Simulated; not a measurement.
## GdPd: parallel and opposed starts

A self-consistent run ends on one state, which hangs on the start. Several orders of GdPd are therefore started and their energies compared.

Calculated with an electronic-structure code; PBE with U = 6 eV on Gd f; plane-wave spin-polarised DFT, collinear, default PAW files, self-consistent single point.

## (1) Starting point

It takes space group Cmcm (No. 63, orthorhombic). The conventional cell has a = 3.736 Å, b = 10.550 Å, c = 4.548 Å, α = 90.00°, β = 90.00°, γ = 90.00°. Gd has 7 Pd at 2.90 to 3.02 Å nearest. Nearest to Pd lie 2 Pd at 2.90 Å and 7 Gd at 2.90 to 3.02 Å. Farther neighbours are not listed.

As a file:

```cif
data_structure
_symmetry_space_group_name_H-M 'Cmcm'
_symmetry_Int_Tables_number 63
_cell_length_a 3.7360
_cell_length_b 10.5500
_cell_length_c 4.5480
_cell_angle_alpha 90.000
_cell_angle_beta 90.000
_cell_angle_gamma 90.000
_cell_volume 179.26
loop_
_atom_site_label
_atom_site_type_symbol
_atom_site_symmetry_multiplicity
_atom_site_Wyckoff_symbol
_atom_site_fract_x
_atom_site_fract_y
_atom_site_fract_z
_atom_site_occupancy
Gd1 Gd 4 c 0.50000 0.64000 0.25000 1
Pd1 Pd 4 c 0.50000 0.91500 0.25000 1
```

## (2) Run 1 (ferro ++)

The density is converged from the given moments; the state reached depends on that start.

All moments start parallel, the simplest order.

input.yaml

```yaml
crystal:
  lattice:
    - [1.868, -5.275, 0.0]
    - [1.868, 5.275, 0.0]
    - [0.0, 0.0, 4.548]
  atoms:
    - { symbol: Gd, position: [0.86, 0.14, 0.25], spin: 7.0 }
    - { symbol: Gd, position: [0.14, 0.86, 0.75], spin: 7.0 }
    - { symbol: Pd, position: [0.585, 0.415, 0.25] }
    - { symbol: Pd, position: [0.415, 0.585, 0.75] }
magnetization:
  spin_polarized: true
kpoints:
  mp_grid: { grid: [10, 10, 8] }
hamiltonian:
  xc: pbe
  hubbard: { sites: [{ species: Gd, l: f, u_eff: 6.0 }] }
scf:
  occupations: { method: fermi_dirac, width: 0.15 }
  lower_state_search: "off"
checkpoint:
  write: ground.run
  compress: false
  write_wavefunctions: false
  write_every: 100000
```

Command:

```
dft run input.yaml --threads 2 --pin off --max-ram 5120MiB --backend cpu --events-out ev --progress --plain --runs-dir out
```

Numbers of over 12 decimals in the logs are rounded to 6 here.

Output:

```text
Gd: projections on atomic orbitals take those of the free atom [Kr 4d10] 4f7 5s2 5p6 5d1 6s2, of charge +0.00 (hamiltonian.pseudopotentials.projection_atoms); the dataset's partial waves leave at most 2.5e-4 of an orbital's norm unspanned inside its sphere
Pd: projections on atomic orbitals take those of the free atom [Ar 3d10] 4s2 4p6 4d10, of charge +0.00 (hamiltonian.pseudopotentials.projection_atoms); the dataset's partial waves leave at most 1.0e-5 of an orbital's norm unspanned inside its sphere
band count auto-derived: 53, from the close of a first SCF at 52 (N_el = 72.0; filled up to band 36; 52 by the electrons, moments and atoms)
Engine: dft, aarch64-unknown-linux-gnu
Pseudopotentials: kind: paw
Pseudopotential: Gd, paw, valence charge 18, recommended cutoff 420 eV (normal), Gd.paw
Pseudopotential: Pd, paw, valence charge 18, recommended cutoff 420 eV (normal), Pd.paw
Functional definition: PBE
  parameter kappa = 0.804
  parameter beta = 0.066725
  exchange = pbe_x(kappa = kappa, mu = beta*pi^2/3)
  correlation = pbe_c(beta = beta)
Crystal: 4 atoms, lattice volume = 89.629 Å³
Basis set: ecut = 420 eV, 1745 PW (Γ)
Bands: 52, of which v1, the nominal top of the filled ones, is band 36 counted from 1 (35 counted from 0)
Symmetry: 8 space group operations
Space group: Cmcm (ITA 63), of the structure as read, at distance tolerance 4.5e-5 Å
Magnetic group: BNS 63.457 (UNI 555), of the structure as read, at distance tolerance 4.5e-5 Å
k-points: 155 of 800
Non-local potential: Gd, projectors of the file, l = 0: 3, l = 1: 2, l = 2: 2, l = 3: 3
Non-local potential: Pd, projectors of the file, l = 0: 2, l = 1: 2, l = 2: 2, l = 3: 1
PAW form: soft (Blöchl's): semilocal exchange-correlation on the pseudo side does not see the compensation charge
PAW one-centre angular grid: Gd, 590 points (default); XC on 64 Gauss nodes
PAW one-centre angular grid: Pd, 590 points (default); XC on 64 Gauss nodes
Initial density: superposition of atomic densities (chi_scale 0.1, normalization cell, long waves kept (reshape's long-wave potential 0.00 eV rms))
Starting moments: Σ|m| = 14 μB on 2 of 4 sites
Initial wavefunctions: pseudopotential atomic-orbital guess
Functional: x = pbe(κ = 0.804, μ = 0.219515), c = pbe(β = 0.066725)
SCF iter   1: F=—  HF=-32649.644650 eV  |F-HF|=—  |Δ(HF+E_count)|=         —  Δρ=4.90e-1 (↑3.68e-1 ↓4.90e-1)  dr2=1.09e3  dr2_m=9.29e0  M=7.670 μB ∫|m|=7.816 μB  β_m=0.30  ethr=3.10e-3  ⟨swp⟩=5.5  Hψ=50783  notcnv=0
preconditioner: auto → Kerker (q_TF=auto, 2.631 Å⁻¹)  [metal: Δε(μ)=0.000 eV  Ē_g=10.594 eV  σ=0.150 eV  W_gap=0.00  n_scr=26 (ndim 8)  ℏωp=28.3 eV  f_vac=0.000  D(μ)=21.00/eV (n_scr^D=416)]
spin=Collinear: Kerker preconditioning applied to the charge; magnetization (m = ρ↑ − ρ↓) channel mixes plain (no charge-response kernel on spin).
SCF iter   2: F=—  HF=-32685.454126 eV  |F-HF|=—  |Δ(HF+E_count)|=    3.58e1  Δρ=6.22e-1 (↑6.22e-1 ↓3.60e-1)  dr2=7.87e2  dr2_m=1.81e1  M=4.194 μB ∫|m|=4.234 μB  β_m=0.30  ethr=3.10e-3  ⟨swp⟩=8.2  Hψ=72017  notcnv=0  defer=791
SCF iter   3: F=—  HF=-32603.174573 eV  |F-HF|=—  |Δ(HF+E_count)|=    8.23e1  Δρ=3.16e-1 (↑2.75e-1 ↓3.16e-1)  dr2=5.15e0  dr2_m=7.08e1  M=14.783 μB ∫|m|=14.918 μB  β_m=1.00  ethr=3.10e-3  ⟨swp⟩=9.8  Hψ=93072  notcnv=1  defer=903
SCF iter   4: F=—  HF=-32593.659932 eV  |F-HF|=—  |Δ(HF+E_count)|=    9.51e0  Δρ=4.25e-2 (↑2.02e-2 ↓4.25e-2)  dr2=2.21e0  dr2_m=2.81e-1  M=14.862 μB ∫|m|=15.046 μB  β_m=1.00  ethr=3.10e-3  ⟨swp⟩=6.1  Hψ=57253  notcnv=0  defer=94
SCF iter   5: F=—  HF=-32602.931142 eV  |F-HF|=—  |Δ(HF+E_count)|=    9.27e0  Δρ=1.22e-2 (↑1.13e-2 ↓1.22e-2)  dr2=4.39e-1  dr2_m=8.90e-4  M=14.783 μB ∫|m|=15.000 μB  β_m=0.30  ethr=3.07e-3  ⟨swp⟩=3.4  Hψ=35536  notcnv=0  defer=37
Mixer restart at iter 5: flushing history
spin-set hold released at iteration 5 (site moments contracting): the magnetisation degrees of freedom join the quasi-Newton model from the next iteration; the mixer history was flushed
SCF iter   6: F=—  HF=-32608.484110 eV  |F-HF|=—  |Δ(HF+E_count)|=    5.55e0  Δρ=7.41e-3 (↑7.41e-3 ↓6.56e-3)  dr2=1.75e-1  dr2_m=8.04e-4  M=14.754 μB ∫|m|=14.965 μB  β_m=0.65  ethr=6.10e-4  ⟨swp⟩=2.6  Hψ=29846  notcnv=0  defer=4
SCF iter   7: F=—  HF=-32613.394603 eV  |F-HF|=—  |Δ(HF+E_count)|=    4.91e0  Δρ=7.05e-3 (↑7.05e-3 ↓3.34e-3)  dr2=6.91e-2  dr2_m=8.95e-3  M=14.657 μB ∫|m|=14.865 μB  β_m=0.57  ethr=2.43e-4  ⟨swp⟩=3.4  Hψ=35187  notcnv=0  defer=2
SCF iter   8: F=—  HF=-32613.361622 eV  |F-HF|=—  |Δ(HF+E_count)|=   3.30e-2  Δρ=2.06e-3 (↑2.06e-3 ↓1.52e-3)  dr2=8.49e-3  dr2_m=1.40e-3  M=14.662 μB ∫|m|=14.864 μB  β_m=0.78  ethr=9.60e-5  ⟨swp⟩=2.7  Hψ=32391  notcnv=0  defer=1
SCF iter   9: F=—  HF=-32613.360836 eV  |F-HF|=—  |Δ(HF+E_count)|=   7.86e-4  Δρ=6.75e-4 (↑6.30e-4 ↓6.75e-4)  dr2=1.80e-3  dr2_m=9.55e-5  M=14.654 μB ∫|m|=14.853 μB  β_m=0.89  ethr=1.18e-5  ⟨swp⟩=2.5  Hψ=26674  notcnv=0  defer=1
SCF iter  10: F=—  HF=-32613.360699 eV  |F-HF|=—  |Δ(HF+E_count)|=   1.37e-4  Δρ=1.71e-4 (↑1.62e-4 ↓1.71e-4)  dr2=1.40e-4  dr2_m=1.51e-6  M=14.648 μB ∫|m|=14.844 μB  β_m=0.95  ethr=2.50e-6  ⟨swp⟩=2.0  Hψ=25134  notcnv=0  defer=1
SCF iter  11: F=—  HF=-32613.360740 eV  |F-HF|=—  |Δ(HF+E_count)|=   4.02e-5  Δρ=2.61e-4 (↑2.61e-4 ↓2.49e-4)  dr2=2.99e-4  dr2_m=5.96e-7  M=14.647 μB ∫|m|=14.842 μB  β_m=0.95  ethr=1.94e-7  ⟨swp⟩=2.1  Hψ=27517  notcnv=0  defer=1
SCF iter  12: F=—  HF=-32613.360687 eV  |F-HF|=—  |Δ(HF+E_count)|=   5.26e-5  Δρ=2.22e-5 (↑1.89e-5 ↓2.22e-5)  dr2=2.32e-6  dr2_m=6.31e-8  M=14.646 μB ∫|m|=14.840 μB  β_m=0.97  ethr=1.94e-7  ⟨swp⟩=2.2  Hψ=24409  notcnv=0  defer=1
SCF iter  13: F=—  HF=-32613.360689 eV  |F-HF|=—  |Δ(HF+E_count)|=   1.94e-6  Δρ=9.29e-6 (↑6.03e-6 ↓9.29e-6)  dr2=3.92e-7  dr2_m=1.09e-8  M=14.645 μB ∫|m|=14.839 μB  β_m=0.99  ethr=3.22e-9  ⟨swp⟩=2.0  Hψ=25557  notcnv=0  defer=1
SCF iter  14: F=-32613.360689 eV  HF=-32613.360689 eV  |F-HF|=1.69e-9  |Δ(HF+E_count)|=  4.18e-10  Δρ=1.77e-6 (↑1.58e-6 ↓1.77e-6)  dr2=1.03e-8  dr2_m=5.15e-11  M=14.645 μB ∫|m|=14.839 μB  ethr=1.39e-10  ⟨swp⟩=5.6  Hψ=60034  notcnv=0
SCF 1, on 52 bands, converged in 14 iterations: F = -32613.360689 eV; the run's SCF on all bands comes behind
  greatest PAW one-centre occupation: 0.999 electrons in one spin orbital (limit 2), on the Gd atom at site 1 (counted from 0), in its partial waves of l = 0
The result of the SCF on 52 bands, without forces or a stress, told ahead of the SCF on all bands, whose result is the run's:
SCF converged after 14 iterations
Magnetization: 14.6450 μB (43.3225 up, 28.6775 down)
Absolute magnetization: 14.8395 μB (∫|ρ↑−ρ↓|, with the PAW one-centre terms)
Spin contamination: 0.0505 ħ² per cell (⟨S²⟩ above its minimum at these occupations)
Per-site moments (μB) at R_I (Å): [(7.097858, 1.196765625), (7.097858, 1.196765625), (-0.032251, 1.194664), (-0.032251, 1.194664)]
Free energy (F): -32613.360689 eV
Harris-Foulkes:  -32613.360689 eV  (|F-HF|=1.69e-9)
Internal energy: -32613.170893 eV  (E = F + TS)
E sigma→0 (E₀):  -32613.265791 eV
Entropy (-TS):   -0.189796 eV (-47.449 meV/atom)
Fermi energy:    16.008637 eV
--- Per-component energies (eV) ---
  E_band       = -419.548867
  E_kinetic    = 1844.226153
  E_local      = -8245.120490  (includes V_loc(G=0)·N_el)
  E_nonlocal   = 1001.708502
  E_hartree    = 3410.639409
  E_xc         = -809.046720
  E_vxc        = -935.669946  (∫ρ·V_xc dr)
  E_hubbard    = 0.143378  (on-site DFT+U / exact-exchange correction)
  E_vhub       = -41.826949  (the Hubbard potential's part of the band-sum identity)
  E_paw        = -20395.983869  (= ΣΔE_a)
  E_vpaw       = -864.144618  (= ΣTr[D̂ρ^β])
  E_aug_tail   = 0.000394  (compensation charges beyond the density's cutoff)
  E_ewald      = -9419.737650
  E_smearing   = -0.189796  (= −TS)
  E_closure    = -0.000000  (closes the sum)
  Σ components = -32613.360689   (vs F -32613.360689, Δ=0.00e0)
--- Band table (eV; the first three rows and the last of 310) ---
  k-point 0 ↑: bands = [... 32 lower, 11.6925, 11.9215, 12.1250, 12.3006, 12.8765, 13.0195, 13.2549, 13.3662, ... 12 higher]
  k-point 1 ↑: bands = [... 32 lower, 11.7322, 11.9879, 12.2802, 12.3671, 12.7639, 13.1937, 13.2128, 13.3437, ... 12 higher]
  k-point 2 ↑: bands = [... 32 lower, 11.8706, 12.1633, 12.5209, 12.5426, 12.6954, 12.8962, 13.2969, 13.4252, ... 12 higher]
  k-point 154 ↓: bands = [... 32 lower, 18.6868, 18.6868, 19.0112, 19.0112, 19.1256, 19.1256, 19.1311, 19.1311, ... 12 higher]
Bands: 53, of which v1, the nominal top of the filled ones, is band 36 counted from 1 (35 counted from 0)
Initial density: handed on by an earlier stage of this run
Starting moments: Σ|m| = 14 μB on 2 of 4 sites; this step starts from the density that it was given
iter 1 solved again at ethr=1.51e-8 eV; its pass at ethr=3.10e-3 eV (dr2=1.09e-5 eV) is discarded
SCF iter   1: F=—  HF=-32613.360689 eV  |F-HF|=—  |Δ(HF+E_count)|=         —  Δρ=1.76e-6 (↑1.59e-6 ↓1.76e-6)  dr2=9.75e-9  dr2_m=7.28e-11  M=14.645 μB ∫|m|=14.839 μB  β_m=0.30  ethr=1.51e-8  ⟨swp⟩=4.0  Hψ=111091  notcnv=0
preconditioner: auto → Kerker (q_TF=auto, 2.631 Å⁻¹)  [metal: Δε(μ)=0.003 eV  Ē_g=11.854 eV  σ=0.150 eV  W_gap=0.00  n_scr=26 (ndim 8)  ℏωp=28.3 eV  f_vac=0.000  D(μ)=2.58/eV (n_scr^D=20)]
spin=Collinear: Kerker preconditioning applied to the charge; magnetization (m = ρ↑ − ρ↓) channel mixes plain (no charge-response kernel on spin).
SCF iter   2: F=-32613.360689 eV  HF=-32613.360689 eV  |F-HF|=7.02e-10  |Δ(HF+E_count)|=   1.58e-8  Δρ=1.45e-6 (↑1.31e-6 ↓1.45e-6)  dr2=7.68e-9  dr2_m=3.68e-11  M=14.645 μB ∫|m|=14.839 μB  ethr=1.35e-11  ⟨swp⟩=6.7  Hψ=54922  notcnv=0
SCF 2 converged in 2 iterations: F = -32613.360689 eV  dr2 = 7.68e-9
SCF converged after 16 iterations (14 of them on 52 bands)
Magnetization: 14.6450 μB (43.3225 up, 28.6775 down)
Absolute magnetization: 14.8395 μB (∫|ρ↑−ρ↓|, with the PAW one-centre terms)
Spin contamination: 0.0505 ħ² per cell (⟨S²⟩ above its minimum at these occupations)
Per-site moments (μB) at R_I (Å): [(7.097858, 1.196765625), (7.097858, 1.196765625), (-0.032251, 1.194664), (-0.032251, 1.194664)]
Free energy (F): -32613.360689 eV
Harris-Foulkes:  -32613.360689 eV  (|F-HF|=7.02e-10)
Internal energy: -32613.170893 eV  (E = F + TS)
E sigma→0 (E₀):  -32613.265791 eV
Entropy (-TS):   -0.189796 eV (-47.449 meV/atom)
Fermi energy:    16.008636 eV
--- Per-component energies (eV) ---
  E_band       = -419.549274
  E_kinetic    = 1844.226162
  E_local      = -8245.120609  (includes V_loc(G=0)·N_el)
  E_nonlocal   = 1001.708416
  E_hartree    = 3410.639531
  E_xc         = -809.046748
  E_vxc        = -935.669977  (∫ρ·V_xc dr)
  E_hubbard    = 0.143379  (on-site DFT+U / exact-exchange correction)
  E_vhub       = -41.826949  (the Hubbard potential's part of the band-sum identity)
  E_paw        = -20395.983768  (= ΣΔE_a)
  E_vpaw       = -864.145108  (= ΣTr[D̂ρ^β])
  E_aug_tail   = 0.000394  (compensation charges beyond the density's cutoff)
  E_ewald      = -9419.737650
  E_smearing   = -0.189796  (= −TS)
  E_closure    = 0.000000  (closes the sum)
  Σ components = -32613.360689   (vs F -32613.360689, Δ=0.00e0)
--- Band table (eV; the first three rows and the last of 310) ---
  k-point 0 ↑: bands = [... 32 lower, 11.6925, 11.9215, 12.1250, 12.3006, 12.8765, 13.0195, 13.2549, 13.3662, ... 13 higher]
  k-point 1 ↑: bands = [... 32 lower, 11.7322, 11.9879, 12.2802, 12.3671, 12.7639, 13.1937, 13.2128, 13.3437, ... 13 higher]
  k-point 2 ↑: bands = [... 32 lower, 11.8706, 12.1633, 12.5209, 12.5426, 12.6954, 12.8962, 13.2969, 13.4252, ... 13 higher]
  k-point 154 ↓: bands = [... 32 lower, 18.6868, 18.6868, 19.0112, 19.0112, 19.1256, 19.1256, 19.1311, 19.1311, ... 13 higher]
Occupation matrices written to <dir>
```

Run time: 87 s. Hardware: 2 threads of Arm Neoverse V2, shared host; peak memory 1.3 GiB; 2.6 min of CPU time.

Site moment by atom:

| atom | site moment (μB) |
| --- | --- |
| Gd1 | 7.10 |
| Gd2 | 7.10 |
| Pd3 | -0.03 |
| Pd4 | -0.03 |

The run ends ferromagnetic, with moments up to 7.10 μB.

(Part 1 of 2 ends here.)

[Logs and program files are shortened in this print: banners, set-up blocks, solver, clock and traceback lines can be left out without a mark of their own.]

[Logs are printed without paths, hosts, clocks, repeated set-up lines and the standing remarks that a program may print on its own settings, such as how far it seeks lower states.]

[Hosts, paths, dates, database ids (printed as entryN), source tags and the programs' standing remarks are cut or masked in the printed files.]

[Where a cell is said to come from a database of computed structures, the database is the Materials Project.]
